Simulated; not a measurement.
# Ga: optical spectrum from first principles

Aim: the dielectric function of Ga, and the optical constants that follow from it.

Main program and level: unnamed code; DFT, PBE, plane-wave PAW, default files, scalar-relativistic, independent-particle optical response without local fields.

## Step 1: Set-up

The structure is orthorhombic, space group Cmce (No. 64). The conventional cell has a = 4.523 Å, b = 7.661 Å, c = 4.524 Å, α = 90.00°, β = 90.00°, γ = 90.00°. Nearest to Ga lie 5 Ga at 2.48 to 2.73 Å.

## Step 2: Ground state and bands

The self-consistent density comes first; it also tells whether there is a gap, which decides the occupations and the need for a Drude term.

This step: DFT, PBE, plane-wave PAW, default files, scalar-relativistic, ground state.

input.yaml reads:

```yaml
crystal:
  lattice:
    - [2.2615, -3.8305, 0.0]
    - [2.2615, 3.8305, 0.0]
    - [0.0, 0.0, 4.524]
  atoms:
    - { symbol: Ga, position: [0.3451, 0.6549, 0.419] }
    - { symbol: Ga, position: [0.1549, 0.8451, 0.919] }
    - { symbol: Ga, position: [0.6549, 0.3451, 0.581] }
    - { symbol: Ga, position: [0.8451, 0.1549, 0.081] }
kpoints:
  mp_grid: { grid: [6, 6, 5] }
  band_path:
    path:
      - [[0.0, 0.0, 0.0], [0.33714094, 0.33714094, 0.0], [0.0, 0.5, 0.0], [0.0, 0.5, 0.5], [0.33714094, 0.33714094, 0.5], [0.0, 0.0, 0.5], [0.0, 0.0, 0.0], [-0.5, 0.5, 0.0], [-0.33714094, 0.66285906, 0.0], [-0.33714094, 0.66285906, 0.5], [-0.5, 0.5, 0.5], [-0.5, 0.5, 0.0]]
      - [[0.0, 0.0, 0.5], [-0.5, 0.5, 0.5]]
    npoints: 5
scf:
  occupations: { method: fermi_dirac, width: 0.05 }
  n_extra_bands: 8
hamiltonian:
  xc: pbe
  pseudopotentials: { kind: paw }
output:
  forces: true
  stress: true
  populations: true
  write_bands: true
  write_density: true
  write_potential: true
  elf: true
  volumetric_format: npy
```

On the command line:

```
$ dft run input.yaml --threads 4 --pin off --max-ram 8192MiB --backend cpu --events-out ev --progress --plain --runs-dir out
```

Numbers of over 12 decimals in the logs are rounded to 6 here.

Output:

```text
scf.n_extra_bands = 8 over 26 filled bands (N_el = 52.0): the run solves 34 bands
Engine: dft, aarch64-unknown-linux-gnu
Pseudopotentials: kind: paw
Pseudopotential: Ga, paw, valence charge 13, recommended cutoff 420 eV (normal), Ga.paw
Functional definition: PBE
  parameter kappa = 0.804
  parameter beta = 0.066725
  exchange = pbe_x(kappa = kappa, mu = beta*pi^2/3)
  correlation = pbe_c(beta = beta)
Crystal: 4 atoms, lattice volume = 78.380 Å³
Basis set: ecut = 420 eV, 1517 PW (Γ), exchange–correlation on 60×60×64 points (8 copies of the dense FFT grid, shifted against one another)
Bands: 34, of which v1, the nominal top of the filled ones, is band 26 counted from 1 (25 counted from 0)
Symmetry: 8 space group operations
Space group: Cmce (ITA 64), of the structure as read, at distance tolerance 4.3e-5 Å
k-points: 39 of 180
Non-local potential: Ga, projectors of the file, l = 0: 2, l = 1: 2, l = 2: 3, l = 3: 1
PAW form: soft (Blöchl's): semilocal exchange-correlation on the pseudo side does not see the compensation charge
PAW one-centre angular grid: Ga, 590 points (default); XC on 64 Gauss nodes
Initial density: superposition of atomic densities (neutral atoms: chi_scale 0, normalization atom), corrected by the library's trained network
Initial wavefunctions: pseudopotential atomic-orbital guess
Functional: x = pbe(κ = 0.804, μ = 0.219515), c = pbe(β = 0.066725)
SCF iter   1: F=—  HF=-15132.073272 eV  |F-HF|=—  |Δ(HF+E_count)|=         —  Δρ=1.62e-3  dr2=2.62e-3  ethr=1.77e-3  ⟨swp⟩=5.6  Hψ=5129  notcnv=0  defer=21
preconditioner: auto → Kerker (q_TF=auto, 2.548 Å⁻¹)  [metal: Δε(μ)=0.023 eV  Ē_g=17.109 eV  σ=0.050 eV  W_gap=0.12  n_scr=20 (ndim 8)  ℏωp=30.2 eV  f_vac=0.006  D(μ)=1.24/eV (n_scr^D=8)]
SCF iter   2: F=—  HF=-15132.070874 eV  |F-HF|=—  |Δ(HF+E_count)|=   2.40e-3  Δρ=1.09e-3  dr2=1.16e-3  ethr=5.03e-6  ⟨swp⟩=2.0  Hψ=2430  notcnv=0  defer=35
SCF iter   3: F=—  HF=-15132.070617 eV  |F-HF|=—  |Δ(HF+E_count)|=   2.57e-4  Δρ=5.77e-4  dr2=4.58e-4  ethr=2.23e-6  ⟨swp⟩=2.0  Hψ=2038  notcnv=0  defer=35
SCF iter   4: F=—  HF=-15132.070583 eV  |F-HF|=—  |Δ(HF+E_count)|=   3.43e-5  Δρ=2.76e-4  dr2=3.89e-5  ethr=8.82e-7  ⟨swp⟩=2.9  Hψ=2279  notcnv=0  defer=35
SCF iter   5: F=—  HF=-15132.070560 eV  |F-HF|=—  |Δ(HF+E_count)|=   2.25e-5  Δρ=6.44e-5  dr2=3.81e-6  ethr=7.48e-8  ⟨swp⟩=2.0  Hψ=2271  notcnv=0  defer=35
SCF iter   6: F=—  HF=-15132.070561 eV  |F-HF|=—  |Δ(HF+E_count)|=   1.05e-6  Δρ=1.78e-5  dr2=2.60e-7  ethr=7.33e-9  ⟨swp⟩=2.0  Hψ=1492  notcnv=0  defer=35
SCF iter   7: F=-15132.070561 eV  HF=-15132.070561 eV  |F-HF|=2.84e-8  |Δ(HF+E_count)|=   5.52e-8  Δρ=7.68e-6  dr2=4.00e-8  ethr=1.92e-10  ⟨swp⟩=11.9  Hψ=9424  notcnv=0
SCF 1 converged in 7 iterations: F = -15132.070561 eV  dr2 = 4.00e-8
  greatest PAW one-centre occupation: 0.994 electrons in one spin orbital (limit 2), on the Ga atom at site 2 (counted from 0), in its partial waves of l = 2
NSCF: frozen V_eff on 62 k-points
SCF converged after 7 iterations
Free energy (F): -15132.070561 eV
Harris-Foulkes:  -15132.070561 eV  (|F-HF|=2.84e-8)
Internal energy: -15132.060766 eV  (E = F + TS)
E sigma→0 (E₀):  -15132.065664 eV
Entropy (-TS):   -0.009795 eV (-2.449 meV/atom)
Fermi energy:    8.989675 eV
--- Per-component energies (eV) ---
  E_band       = -179.114187
  E_kinetic    = 461.407322
  E_local      = -7590.413398  (includes V_loc(G=0)·N_el)
  E_nonlocal   = 1690.558521
  E_hartree    = 3560.291930
  E_xc         = -277.611955
  E_vxc        = -233.136589  (∫ρ·V_xc dr)
  E_paw        = -7945.441063  (= ΣΔE_a)
  E_vpaw       = -1628.133358  (= ΣTr[D̂ρ^β])
  E_aug_tail   = -0.000406  (compensation charges beyond the density's cutoff)
  E_ewald      = -5030.851716
  E_smearing   = -0.009795  (= −TS)
  E_closure    = 0.000000  (closes the sum)
  Σ components = -15132.070561   (vs F -15132.070561, Δ=0.00e0)
--- Forces (eV/Å), atoms counted from 1 ---
  atom   1  Ga     0.00000000     0.08511933    -0.02070722
  atom   2  Ga    -0.00000000    -0.08511933    -0.02070722
  atom   3  Ga    -0.00000000    -0.08511933     0.02070722
  atom   4  Ga     0.00000000     0.08511933     0.02070722
  max |Σ_I F_I| component: 2.78e-17 eV/Å
--- Stress (GPa, compression-positive) ---
        1.799913       0.000000       0.000000
        0.000000       2.092108       0.000000
        0.000000       0.000000       1.909306
  P = ⅓ Tr σ = 1.9338 GPa (19.338 kbar)
--- Band table (eV; the first three rows and the last of 39) ---
  k-point 0: bands = [... 22 lower, 5.3553, 7.2883, 7.3688, 8.2755, 9.9622, 9.9897, 10.1005, 14.1063, ... 4 higher]
  k-point 1: bands = [... 22 lower, 7.4596, 7.5538, 7.6681, 8.4728, 9.7466, 10.1489, 10.7106, 12.6927, ... 4 higher]
  k-point 2: bands = [... 22 lower, 8.3357, 8.5170, 8.8791, 8.9112, 9.4946, 9.6521, 10.6292, 11.9302, ... 4 higher]
  k-point 38: bands = [... 22 lower, 3.3996, 4.1095, 7.0933, 7.7745, 8.6428, 8.7210, 14.3315, 15.2570, ... 4 higher]
--- Löwdin populations: 4 sites ---
  site symbol       q [e]
     0     Ga     12.9819
     1     Ga     12.9819
     2     Ga     12.9819
     3     Ga     12.9819
  spilling = 0.001396 (of n_electrons = 52.000000)
```

Run time: 3.4 s. Hardware: 4 threads of Arm Neoverse V1, shared host; peak memory 0.41 GiB.

The column dr2 measures how far the density is from self-consistency, as an energy; F and HF (Harris–Foulkes) agree once it is small.

Read-outs, printed or worked out from the files:

```
free energy         : -15132.0706 eV
Fermi energy        : 8.990 eV
electrons           : 52
symmetry operations : 8
pressure            : 1.934 GPa
volume              : 78.38 Å³
gap on the path     : 0 eV
```

There are states at the Fermi level within the smearing, so the occupations stay smeared and the carriers get a Drude term. The cell is left with a pressure of 1.9 GPa and forces up to 0.09 eV/Å, as it stands unrelaxed at this level.

The electronic bands at the labelled points (eV, zero at the Fermi level; # counts the bands kept):

| point | #3 | #4 | #5 | #6 | #7 | #8 | #9 | #10 |
| --- | --- | --- | --- | --- | --- | --- | --- | --- |
| Γ | -3.63 | -1.70 | -1.62 | -0.71 | 0.97 | 1.00 | 1.11 | 5.12 |
| 0.40 of the way | -4.46 | -3.07 | -1.37 | -0.35 | 1.09 | 2.79 | 2.87 | 3.10 |
| X | -6.50 | -0.99 | -0.97 | -0.18 | -0.04 | 1.06 | 2.07 | 2.81 |
| 0.40 of the way | -5.65 | -1.31 | -1.07 | -0.95 | 0.78 | 0.82 | 2.68 | 2.91 |
| S | -3.41 | -3.41 | -1.25 | -1.25 | 0.81 | 0.81 | 4.14 | 4.14 |
| 0.60 of the way | -4.92 | -4.92 | -1.84 | -1.84 | 1.53 | 1.53 | 4.57 | 4.57 |
| R | -6.15 | -6.15 | -1.48 | -1.48 | 0.57 | 0.57 | 7.17 | 7.17 |
| 0.60 of the way | -6.10 | -6.10 | -2.98 | -2.98 | 2.90 | 2.90 | 5.64 | 5.64 |
| A | -5.99 | -5.99 | -3.55 | -3.55 | 4.14 | 4.14 | 5.14 | 5.14 |
| 0.60 of the way | -3.43 | -3.43 | -1.19 | -1.19 | 2.28 | 2.28 | 3.16 | 3.16 |
| Z | -0.13 | -0.13 | 0.08 | 0.08 | 0.10 | 0.10 | 2.15 | 2.15 |
| 0.60 of the way | -1.53 | -1.44 | -1.32 | -0.52 | 0.76 | 1.16 | 1.72 | 3.70 |
| Γ | -3.63 | -1.70 | -1.62 | -0.71 | 0.97 | 1.00 | 1.11 | 5.12 |
| 0.40 of the way | -4.14 | -2.37 | -2.30 | -1.93 | 1.73 | 2.41 | 3.80 | 4.26 |
| Y | -4.15 | -3.20 | -1.65 | -1.43 | 1.15 | 1.27 | 3.37 | 3.82 |
| 0.60 of the way | -6.18 | -1.40 | -1.21 | -1.17 | 1.32 | 1.56 | 1.71 | 2.09 |
| X1 | -6.50 | -0.99 | -0.97 | -0.18 | -0.04 | 1.06 | 2.07 | 2.81 |
| 0.60 of the way | -6.20 | -4.50 | -3.12 | -2.31 | 3.15 | 3.44 | 4.02 | 4.70 |
| A1 | -5.99 | -5.99 | -3.55 | -3.55 | 4.14 | 4.14 | 5.14 | 5.14 |
| 0.40 of the way | -5.42 | -5.42 | -3.21 | -3.21 | 2.00 | 2.00 | 6.29 | 6.29 |
| T | -5.34 | -5.34 | -1.19 | -1.19 | -0.87 | -0.87 | 6.71 | 6.71 |
| 0.60 of the way | -4.24 | -4.14 | -2.87 | -0.75 | 1.05 | 1.69 | 2.28 | 3.82 |
| Y | -4.15 | -3.20 | -1.65 | -1.43 | 1.15 | 1.27 | 3.37 | 3.82 |
| jump to Z | -0.13 | -0.13 | 0.08 | 0.08 | 0.10 | 0.10 | 2.15 | 2.15 |
| 0.60 of the way | -3.81 | -3.81 | -0.85 | -0.85 | -0.44 | -0.44 | 4.63 | 4.63 |
| T | -5.34 | -5.34 | -1.19 | -1.19 | -0.87 | -0.87 | 6.71 | 6.71 |

ELF in the bc plane of the conventional cell at fractional x = 0.000, with atoms of Ga within 0.2 Å of it. It is the smooth field of the valence electrons, not physical close to the nuclei.

Ten even steps from '0' (0.04) to '9' (0.58), each cell a mean:
```
963235663100024411026
975457765320024420025
654566544443235543345
211344212478655765444
001343010489544577531
002443001598411356410
013665324696210144200
235677545795200244200
444456654565433455323
742124531124445775568
840103431001357754459
941013441000146531148
```

Electrostatic potential energy in the bc plane of the conventional cell at fractional x = 0.000, with atoms of Ga within 0.2 Å of it. With pseudopotentials it is smooth inside the atoms' cores, unlike the true potential.

Ten even steps from '_' (-14 eV) to '@' (13 eV), each cell a mean:
```
##++..__..++%%@@@@@@@@@@@@@@%%==________==
%%%%**++**##%%%%%%@@@@@@@@@@%%==________++
@@@@@@%%%%##==--==##@@@@@@@@%%**::____--##
@@@@@@@@##--______--##@@%%%%######****##%%
@@@@@@@@**..______..**##++----++##%%%%@@@@
@@@@@@@@##..______::**++..____..**%%@@@@@@
@@@@@@@@%%==..__..++##==________==%%@@@@@@
@@@@%%%%%%##**++**%%%%==________==%%@@@@@@
@@##==--==##%%%%@@@@@@##--____--##%%@@@@@@
##--______--##@@@@@@@@%%##****######%%%%@@
**..______..##@@@@@@@@@@@@%%%%##++----++##
**..______..##@@@@@@@@@@@@@@%%++..____..++
```

## Step 3: Spectrum

The spectrum is a sum over vertical transitions between filled and empty bands at the fixed density, so many empty bands are needed.

This step: DFT, PBE, plane-wave PAW, default files, scalar-relativistic, independent-particle optical response without local fields.

input.yaml, the sections that differ from step 2:

```yaml
kpoints:
  mp_grid: { grid: [8, 8, 7] }
scf:
  occupations: { method: fermi_dirac, width: 0.05 }
output:
  optics:
    e_range: [0, 20]
    de: 0.05
    sigma: 0.15
    drude_damping: 0.03
    nscf_kmesh: { grid: [10, 10, 8] }
    bands: { spectra_wanted_up_to: 20 }
# crystal, hamiltonian: as in step 2
```

Output:

```text
[...]
Crystal: 4 atoms, lattice volume = 78.380 Å³
Basis set: ecut = 420 eV, 1517 PW (Γ)
Bands: 32, of which v1, the nominal top of the filled ones, is band 26 counted from 1 (25 counted from 0)
Symmetry: 8 space group operations
[...]
k-points: 84 of 448
[...]
SCF iter   1: F=—  HF=-15132.063303 eV  |F-HF|=—  |Δ(HF+E_count)|=         —  Δρ=1.54e-3  dr2=2.32e-3  ethr=1.77e-3  ⟨swp⟩=5.9  Hψ=10408  notcnv=0  defer=3
[...]
SCF iter  10: F=-15132.060612 eV  HF=-15132.060612 eV  |F-HF|=0.00e0  |Δ(HF+E_count)|=  2.16e-10  Δρ=8.55e-8  dr2=4.41e-12  ethr=1.00e-12  ⟨swp⟩=4.1  Hψ=10417  notcnv=0
SCF 1 converged in 10 iterations: F = -15132.060612 eV  dr2 = 4.41e-12
[...]
NSCF: frozen V_eff on 155 k-points
output.optics: what the bands over the 72 summed would add to eps1, eps2 and the energy-loss function is held between a lower and an upper bound (8 Lanczos steps). eps1, eps2 and their loss function (loss_summed_bands) are given on every row as the summed bands alone make them. Along an axis, on a row where the two bounds hold the loss function to about 1 % of the greater of itself and 0.5 % of |1/eps|, its cell (loss_completed) is given, with the completed eps1 and eps2 that it is formed of (a cell that is left empty reads nan in the table and null in the record). The two bounds hold it so along every axis on all 400 rows up to 20.000 eV. [rest of the remark cut]
SCF converged after 10 iterations
Free energy (F): -15132.060612 eV
[...]
Internal energy: -15132.053043 eV  (E = F + TS)
E sigma→0 (E₀):  -15132.056827 eV
Entropy (-TS):   -0.007569 eV (-1.892 meV/atom)
Fermi energy:    9.095393 eV
[...]
--- Band table (eV; the first three rows and the last of 84) ---
  k-point 0: bands = [... 22 lower, 5.3529, 7.2867, 7.3672, 8.2719, 9.9606, 9.9876, 10.0980, 14.1042, ... 2 higher]
  k-point 1: bands = [... 22 lower, 6.8345, 7.4222, 7.5208, 8.3752, 9.7607, 10.1363, 10.4910, 13.0741, ... 2 higher]
  k-point 2: bands = [... 22 lower, 7.8268, 7.9701, 8.2400, 8.6493, 9.7474, 10.0694, 10.7190, 12.6104, ... 2 higher]
  k-point 83: bands = [... 22 lower, 3.4193, 3.9714, 7.2791, 7.8414, 8.3871, 8.5281, 14.8037, 15.5104, ... 2 higher]
```

Wall time 4.2 min (4 threads); peak memory 2.6 GiB; 16 min of CPU time.

This step gave:

* main peak of the optical conductivity above 1 eV, first axis: 2.079 eV
* centre of weight of the strongest loss peak in the window: 13.16 eV
* Drude plasma energy, first axis: 8.397 eV
* bands summed: 72
* spectra valid up to: 30.45 eV
* program's estimate of the k-sum error in Im epsilon: 0.16 %
* electrons in the f-sum: 18.70

The Im ε has structure finer than the step of the table below, so its rows give means over 0.5 eV, whole bins alone (the curve runs from 0.3 to 20 eV). Peaks (eV: height): E ∥ x 2.05: 42.6; E ∥ y 2.05: 81.6; E ∥ z 2.05: 79.3.

Im ε against photon energy; means over each step:

| photon energy (eV) | E ∥ x | E ∥ y | E ∥ z |
| --- | --- | --- | --- |
| 1.0 | 50.6 | 35.9 | 45.9 |
| 1.5 | 29.3 | 41.4 | 45.6 |
| 2.0 | 36.7 | 67.2 | 68.0 |
| 2.5 | 21.1 | 34.5 | 33.1 |
| 3.0 | 10.9 | 21.6 | 17.2 |
| 3.5 | 7.21 | 13.1 | 10.4 |
| 4.0 | 5.10 | 8.81 | 6.69 |
| 4.5 | 3.40 | 6.19 | 4.79 |
| 5.0 | 2.37 | 4.31 | 3.18 |
| 5.5 | 1.75 | 2.93 | 2.36 |
| 6.0 | 1.29 | 2.22 | 1.73 |
| 6.5 | 1.000 | 1.75 | 1.32 |
| 7.0 | 0.744 | 1.34 | 0.978 |
| 7.5 | 0.583 | 0.999 | 0.786 |
| 8.0 | 0.497 | 0.817 | 0.656 |
| 8.5 | 0.461 | 0.718 | 0.516 |
| 9.0 | 0.378 | 0.599 | 0.426 |
| 9.5 | 0.290 | 0.489 | 0.337 |
| 10.0 | 0.215 | 0.399 | 0.268 |
| 10.5 | 0.179 | 0.319 | 0.218 |
| 11.0 | 0.158 | 0.283 | 0.185 |
| 11.5 | 0.147 | 0.219 | 0.166 |
| 12.0 | 0.130 | 0.175 | 0.138 |
| 12.5 | 0.113 | 0.152 | 0.119 |
| 13.0 | 0.102 | 0.131 | 0.108 |
| 13.5 | 0.0939 | 0.119 | 0.104 |
| 14.0 | 0.0871 | 0.107 | 0.0939 |
| 14.5 | 0.0929 | 0.113 | 0.103 |
| 15.0 | 0.152 | 0.205 | 0.199 |
| 15.5 | 0.239 | 0.286 | 0.278 |
| 16.0 | 0.295 | 0.323 | 0.311 |
| 16.5 | 0.247 | 0.271 | 0.271 |
| 17.0 | 0.221 | 0.255 | 0.258 |
| 17.5 | 0.257 | 0.275 | 0.258 |
| 18.0 | 0.256 | 0.270 | 0.244 |
| 18.5 | 0.254 | 0.272 | 0.234 |
| 19.0 | 0.254 | 0.266 | 0.247 |
| 19.5 | 0.267 | 0.259 | 0.255 |

(Continued in part 2 of 2.)

[Logs are printed without paths, hosts, clocks, repeated set-up lines and the standing remarks that a program may print on its own settings, such as how far it seeks lower states.]

[Hosts, paths, dates, database ids (printed as entryN), source tags and the programs' standing remarks are cut or masked in the printed files.]
